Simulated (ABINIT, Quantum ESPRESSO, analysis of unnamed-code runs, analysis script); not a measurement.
## V_H in MgH2 (P4_2/mnm): levels and formation energies (Quantum ESPRESSO)

Aim: transition levels and formation energies of V_H in MgH2 (P4_2/mnm), from a cell of 72 host atoms with 1 H taken out.

Main program and level: Quantum ESPRESSO 7.5; Quantum ESPRESSO plane-wave DFT, PBEsol, GBRV 1.5 PBEsol potentials.

**1. The starting structure**

The cell holds 71 atoms: 24 Mg and 47 H. Cell: a = 8.950 Å, b = 8.950 Å, c = 9.023 Å, α = 90.0°, β = 90.0°, γ = 90.0°. It derives from MgH2 (space group P4_2/mnm). Nearest the centre at fractional (0.402, 0.598, 0.500): Mg25 at 1.93 Å, Mg67 at 1.95 Å, Mg61 at 1.95 Å, H47 at 2.48 Å, H28 at 2.74 Å, H34 at 2.74 Å, H9 at 2.74 Å, H15 at 2.74 Å.

As a file:

```
CELL_PARAMETERS angstrom
8.95034 0.00000 0.00000
0.00000 8.95034 0.00000
0.00000 0.00000 9.02282
ATOMIC_POSITIONS crystal
Mg 0.25000 0.25000 0.16667
Mg 0.00000 0.00000 0.00000
H 0.34778 0.34778 0.00000
H 0.40222 0.09778 0.16667
H 0.15222 0.15222 0.00000
H 0.09778 0.40222 0.16667
Mg 0.25000 0.25000 0.50000
Mg 0.00000 0.00000 0.33333
H 0.34778 0.34778 0.33333
H 0.40222 0.09778 0.50000
H 0.15222 0.15222 0.33333
H 0.09778 0.40222 0.50000
Mg 0.25000 0.25000 0.83333
Mg 0.00000 0.00000 0.66667
H 0.34778 0.34778 0.66667
H 0.40222 0.09778 0.83333
H 0.15222 0.15222 0.66667
H 0.09778 0.40222 0.83333
Mg 0.25000 0.75000 0.16667
Mg 0.00000 0.50000 0.00000
H 0.34778 0.84778 0.00000
H 0.40222 0.59778 0.16667
H 0.15222 0.65222 0.00000
H 0.09778 0.90222 0.16667
Mg 0.25000 0.75000 0.50000
Mg 0.00000 0.50000 0.33333
H 0.34778 0.84778 0.33333
H 0.15222 0.65222 0.33333
H 0.09778 0.90222 0.50000
Mg 0.25000 0.75000 0.83333
Mg 0.00000 0.50000 0.66667
H 0.34778 0.84778 0.66667
H 0.40222 0.59778 0.83333
H 0.15222 0.65222 0.66667
H 0.09778 0.90222 0.83333
Mg 0.75000 0.25000 0.16667
Mg 0.50000 0.00000 0.00000
H 0.84778 0.34778 0.00000
H 0.90222 0.09778 0.16667
H 0.65222 0.15222 0.00000
H 0.59778 0.40222 0.16667
Mg 0.75000 0.25000 0.50000
Mg 0.50000 0.00000 0.33333
H 0.84778 0.34778 0.33333
H 0.90222 0.09778 0.50000
H 0.65222 0.15222 0.33333
H 0.59778 0.40222 0.50000
Mg 0.75000 0.25000 0.83333
Mg 0.50000 0.00000 0.66667
H 0.84778 0.34778 0.66667
H 0.90222 0.09778 0.83333
H 0.65222 0.15222 0.66667
H 0.59778 0.40222 0.83333
Mg 0.75000 0.75000 0.16667
Mg 0.50000 0.50000 0.00000
H 0.84778 0.84778 0.00000
H 0.90222 0.59778 0.16667
H 0.65222 0.65222 0.00000
H 0.59778 0.90222 0.16667
Mg 0.75000 0.75000 0.50000
Mg 0.50000 0.50000 0.33333
H 0.84778 0.84778 0.33333
H 0.90222 0.59778 0.50000
H 0.65222 0.65222 0.33333
H 0.59778 0.90222 0.50000
Mg 0.75000 0.75000 0.83333
Mg 0.50000 0.50000 0.66667
H 0.84778 0.84778 0.66667
H 0.90222 0.59778 0.83333
H 0.65222 0.65222 0.66667
H 0.59778 0.90222 0.83333
```

Screening for the image-charge correction: ε∞ = (4.17, 4.17, 4.22) along x, y and z, ε0 = (12.03, 12.03, 8.56) along x, y and z, from a response run on this crystal (DFPT, PBEsol, ph.x of Quantum ESPRESSO) at that run's own cell.

The cell's shortest repeat is 9.0 Å.

**2. Quantum ESPRESSO: the charge states**

Each charge needs its own total energy at its own relaxed structure. The first state starts from small random displacements of the atoms near the defect, and the others from the structure of a charge already relaxed. A uniform background keeps charged cells neutral.

Method: Quantum ESPRESSO plane-wave DFT, PBEsol, GBRV 1.5 PBEsol potentials. One state in full; the table below says how the others differ.

pw.in reads:

```
&CONTROL
  calculation = 'relax'
  prefix = 'pwscf'
  outdir = './tmp'
  pseudo_dir = './pseudo'
  tprnfor = .true.
  disk_io = 'low'
  nstep = 70
  forc_conv_thr = 0.00078
  etot_conv_thr = 0.0001
/
&SYSTEM
  ibrav = 0
  nat = 71
  ntyp = 2
  ecutwfc = 40
  ecutrho = 324
  nbnd = 148
  occupations = 'fixed'
  tot_charge = -1
  nosym = .true.
/
&ELECTRONS
  conv_thr = 7d-08
  electron_maxstep = 100
  mixing_beta = 0.5
/
&IONS
  ion_dynamics = 'bfgs'
/
ATOMIC_SPECIES
Mg    24.3050 mg_pbesol_v1.4.uspp.F.UPF
H      1.0080 h_pbesol_v1.4.uspp.F.UPF
CELL_PARAMETERS angstrom
   8.9503421992    0.0000000000    0.0000000000
   0.0000000000    8.9503421992    0.0000000000
   0.0000000000    0.0000000000    9.0228203409
ATOMIC_POSITIONS crystal
Mg     0.2500000000    0.2500000000    0.1666666667
Mg     0.0000000000    0.0000000000    0.0000000000
[... 6 atom lines left out ...]
H      0.3431830044    0.3468954770    0.3303084207
[... 5 atom lines left out ...]
H      0.3504278262    0.3505659316    0.6706874107
[... 9 atom lines left out ...]
Mg     0.2488699671    0.7548133711    0.4974204827
[... 1 atom line left out ...]
H      0.3423336918    0.8479949875    0.3345502107
H      0.1497173488    0.6494223392    0.3374367270
[... 3 atom lines left out ...]
H      0.3521583153    0.8444058914    0.6658655217
[... 1 atom line left out ...]
H      0.1502027271    0.6470185536    0.6669388242
[... 12 atom lines left out ...]
H      0.5980029587    0.3971947751    0.4975906682
[... 13 atom lines left out ...]
Mg     0.5033980000    0.4966265195    0.3361878646
[... 2 atom lines left out ...]
H      0.6517110316    0.6572676629    0.3310123308
[... 2 atom lines left out ...]
Mg     0.5005878678    0.4989076906    0.6720698292
[... 2 atom lines left out ...]
H      0.6571366997    0.6529661214    0.6641409064
H      0.5977794516    0.9022205484    0.8333333333
K_POINTS crystal
1
0.25 0.25 0.25 1.0
```

pp_potential.in reads:

```
&INPUTPP
  prefix = 'pwscf'
  outdir = './tmp'
  filplot = 'potential.dat'
  plot_num = 11
/
&PLOT
  nfile = 1
  filepp(1) = 'potential.dat'
  iflag = 3
  output_format = 6
  fileout = 'potential.cube'
/
```

The run is started by

```bash
> OMP_NUM_THREADS=1 mpirun -n 8 pw.x -in pw.in > pw.out
> OMP_NUM_THREADS=1 mpirun -n 8 pp.x -in pp_potential.in > pp_potential.out
```

The program printed:

```text
[shortened: banners, details of potentials and solvers, and blank lines are left out]
     bravais-lattice index     =            0
     lattice parameter (alat)  =      16.9137  a.u.
     unit-cell volume          =    4877.7349 (a.u.)^3
     number of atoms/cell      =           71
     number of atomic types    =            2
     number of electrons       =       288.00
     number of Kohn-Sham states=          148
     kinetic-energy cutoff     =      40.0000  Ry
     charge density cutoff     =     324.0000  Ry
     scf convergence threshold =      7.0E-08
     mixing beta               =       0.5000
     number of iterations used =            8  plain     mixing
     energy convergence thresh.=      1.0E-04
     force convergence thresh. =      7.8E-04
     Exchange-correlation= SLA  PW   PSX  PSC
                           (   1   4  10   8   0   0   0)
     nstep                     =           70
     crystal axes: (cart. coord. in units of alat)
               a(1) = (   1.000000   0.000000   0.000000 )
               a(2) = (   0.000000   1.000000   0.000000 )
               a(3) = (   0.000000   0.000000   1.008098 )
     PseudoPot. # 1 for Mg read from file:
     mg_pbesol_v1.4.uspp.F.UPF
     Pseudo is Ultrasoft, Zval = 10.0
[...]
PseudoPot. # 2 for H  read from file:
     h_pbesol_v1.4.uspp.F.UPF
     Pseudo is Ultrasoft, Zval =  1.0
     atomic species   valence    mass     pseudopotential
     Mg               10.00    24.30500     Mg( 1.00)
     H                 1.00     1.00800     H ( 1.00)
     No symmetry found
     site n.     atom                  positions (alat units)
[...]
k = 0.2500 0.2500 0.2480 ( 20853 PWs)   bands (ev):
   -71.6904 -71.6880 -71.6851 -71.6686 -71.6661 -71.6476 -71.6041 -71.5961
[...]
highest occupied, lowest unoccupied level (ev):     5.0231    5.4591
!    total energy              =   -3057.35532082 Ry
     estimated scf accuracy    <       0.00000002 Ry
[...]
convergence has been achieved in   9 iterations
     Forces acting on atoms (cartesian axes, Ry/au):
     atom    1 type  1   force =     0.00144533    0.00290213   -0.00153685
[...]
Total force =     0.102433     Total SCF correction =     0.000490
[...]
number of scf cycles    =   1
     number of bfgs steps    =   0
     energy             new  =   -3057.3553208187 Ry
     new trust radius        =       0.0495157832 bohr
[...]
ATOMIC_POSITIONS (crystal)
Mg               0.2500854534        0.2501715847        0.1665765322
[...]
Self-consistent Calculation
[...]
k = 0.2500 0.2500 0.2480 ( 20853 PWs)   bands (ev):
   -71.5974 -71.5964 -71.5961 -71.5926 -71.5781 -71.5768 -71.5716 -71.5705
[...]
highest occupied, lowest unoccupied level (ev):     4.1375    5.4763
!    total energy              =   -3057.40250979 Ry
[...]
convergence has been achieved in   6 iterations
     Forces acting on atoms (cartesian axes, Ry/au):
     atom    1 type  1   force =     0.00013020    0.00037928   -0.00020367
[...]
Total force =     0.003087     Total SCF correction =     0.000030
[...]
bfgs converged in  21 scf cycles and  20 bfgs steps
[...]
End of BFGS Geometry Optimization
     Final energy             =   -3057.4025097889 Ry
[...]
ATOMIC_POSITIONS (crystal)
Mg               0.2494722938        0.2486850043        0.1669949597
[...]
JOB DONE.
```

The job ended after 6.5 min (8 MPI ranks of Arm Neoverse V1, shared host; peak memory 2.5 GiB).

The runs, on 8 MPI ranks of Arm Neoverse V1, shared host:

```
charge  moment held (μB)                k-points  occupations    outcome  force calls  largest force component (eV/Å)     time
    −1           no spin  one point at (¼, ¼, ¼)        fixed  converged           21                           0.017  6.5 min
    +1           no spin  one point at (¼, ¼, ¼)        fixed  converged           25                           0.019  7.9 min
     0                 1  one point at (¼, ¼, ¼)        fixed  converged           18                           0.017   12 min
```

**3. Corrections and levels**

A charged cell interacts with its periodic copies and the background. The energy of a point charge, screened by the host's static dielectric constant, removes the leading part. The potential at far atoms (Gaussian weight of 0.7 Å), less the host's and less the model's, gives a shift, which enters times the charge.

The host is the defect-free supercell at the same k-points; band edges come from the unit cell, dense mesh. Chemical potentials: H (H2 molecule) and Mg (hcp), in the same program.

Quantum ESPRESSO, by state, in eV:

```csv
charge,moment (μB),"energy over the host, electrons at the valence top",point-charge term,shift at far sites,its spread,correction
−1,0,19.669,0.210,0.026,0.058,0.184
+1,0,14.347,0.210,-0.044,0.082,0.166
0,1,16.966,0.000,-0.010,0.011,0.000
```

Potentials at atomic sites for charge −1, some of the atoms:

```
atom  distance from the model charge, at the starting site (Å)  potential less the host's (eV)  point-charge model (eV)
Mg25                                                     1.643                           0.420                    0.456
 H70                                                     2.789                          -0.025                    0.089
 H15                                                     2.804                          -0.028                    0.087
 H65                                                     3.246                          -0.070                    0.063
 H29                                                     3.751                           0.605                    0.015
Mg26                                                     3.998                          -0.079                   -0.008
 H71                                                     4.439                          -0.082                   -0.070
Mg66                                                     4.546                          -0.081                   -0.071
 H62                                                     4.809                           0.049                   -0.045
 H44                                                     4.851                          -0.028                   -0.046
 H58                                                     5.064                          -0.041                   -0.086
Mg36                                                     5.312                          -0.076                   -0.094
 H16                                                     5.398                          -0.127                   -0.078
 H38                                                     6.421                          -0.086                   -0.113
 H39                                                     6.997                           0.072                   -0.108
```

Levels between the charges obtained, the lowest state of each, in eV from the valence top:

| level | corrected | uncorrected |
| --- | --- | --- |
| (+1/0) | 2.454 | 2.619 |
| (0/−1) | 2.887 | 2.703 |

Limit set by the element alone; other compounds of these elements are not counted. Chemical potentials from the elements' reference states: H 0.00 eV, Mg -0.66 eV. Formation energy by charge state (H-rich; gap 3.52 eV):

```csv
charge,at valence top (eV),at conduction bottom (eV),correction included (eV)
+1,-1.08,2.44,0.17
0,1.38,1.38,0.00
−1,4.26,0.74,0.18
```

(Fermi level (eV), lowest formation energy (eV)): (0.00, -1.08), (0.32, -0.76), (0.64, -0.44), (0.96, -0.12), (1.28, 0.20), (1.60, 0.52), (1.92, 0.84), (2.24, 1.16), (2.56, 1.38), (2.88, 1.38), (3.20, 1.06), (3.52, 0.74)

Limit set by the element alone; other compounds of these elements are not counted. Chemical potentials from the elements' reference states: Mg 0.00 eV, H -0.33 eV. Formation energies (Mg-rich), with the Fermi level at the valence top and at the conduction bottom (gap 3.52 eV):

```csv
charge,at valence top (eV),at conduction bottom (eV),correction included (eV)
+1,-1.41,2.11,0.17
0,1.04,1.04,0.00
−1,3.93,0.41,0.18
```

```tsv
Fermi level (eV)	lowest formation energy (eV)
0.00	-1.41
0.32	-1.09
0.64	-0.77
0.96	-0.45
1.28	-0.13
1.60	0.19
1.92	0.51
2.24	0.83
2.56	1.04
2.88	1.04
3.20	0.73
3.52	0.41
```

**4. Results**

| Property | Result |
| --- | --- |
| gap of the host | 3.52 eV |
| level (plus 1/0) | 2.45 eV above the valence top |
| level (0/minus 1) | 2.89 eV above the valence top |
| formation energy at charge plus 1, Fermi level at the valence top, the exchanged atoms from their elements | -1.08 eV |
| formation energy at charge 0, Fermi level at the valence top, the exchanged atoms from their elements | 1.38 eV |
| formation energy at charge minus 1, Fermi level at the valence top, the exchanged atoms from their elements | 4.26 eV |

With Quantum ESPRESSO, V_H has (+1/0) at 2.45 and (0/−1) at 2.89 eV above the valence top, in a gap of 3.52 eV (charges −1 to +1 were run). The largest correction, 0.184 eV at charge −1, is 0.210 eV from the point charge and -0.026 eV from the shift. Under H-rich conditions the lowest formation energy of the charges run is negative for Fermi levels from 0.00 to 1.08 eV. Under Mg-rich conditions the lowest formation energy of the charges run is negative for Fermi levels from 0.00 to 1.41 eV. The elemental reference is the H2 molecule, taken at 0 K, with no correction of the binding and no zero-point energy. Keep in mind: one k-point off the zone centre stands for the whole zone; periodic copies of the defect are only 9.0 Å apart; PBEsol makes the gap too small and tends to spread out bound carriers.

[Logs are printed without paths, hosts, clocks, repeated set-up lines and the standing remarks that a program may print on its own settings, such as how far it seeks lower states.]

[Hosts, paths, dates, database ids (printed as entryN), source tags and the programs' standing remarks are cut or masked in the printed files.]

[Where a table of states has a column of steps, it counts the stored structures, which are thinned; the runs took as many ionic steps or more.]

[For some hosts the program warned that the k-mesh of the response run may be too coarse for force constants and the static dielectric constant; such warnings are not shown here.]
